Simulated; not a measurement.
Records of electronic-structure calculations.

```xyz
5
Lattice="5.092 0.000 0.000 0.000 5.092 0.000 0.000 0.000 5.092" Properties=species:S:1:pos:R:3 pbc="T T T" subject="Sr3SnO (Pm-3m): relaxing the cell for a phonon run" method="DFT PBEsol, scalar-relativistic, plane waves, PAW; PAW set soft_1" program="unnamed code" settings_of_one_run="cutoff 420 eV, 8×8×8 k-mesh, Methfessel-Paxton occupations, smearing width 0.2 eV, PAW set soft 1" cost="3 runs, 18 s in all on 4 threads of Arm Neoverse V2, shared host (the runs of this entry)" notes="Spin-orbit coupling is left out, which can matter for the heavy elements here. The PAW files were made for PBE and serve the other functionals too." space_group_after_relaxation_within_0p01_a="Pm-3m" lattice_constant_a="5.092 Å" lattice_constant_b="5.092 Å" lattice_constant_c="5.092 Å" volume_per_atom="26.4 Å³"
Sr    0.000    2.546    2.546
Sr    2.546    0.000    2.546
Sr    2.546    2.546    0.000
Sn    0.000    0.000    0.000
O     2.546    2.546    2.546
```

[Logs are printed without paths, hosts, clocks, repeated set-up lines and the standing remarks that a program may print on its own settings, such as how far it seeks lower states.]

[Hosts, paths, dates, database ids (printed as entryN), source tags and the programs' standing remarks are cut or masked in the printed files.]
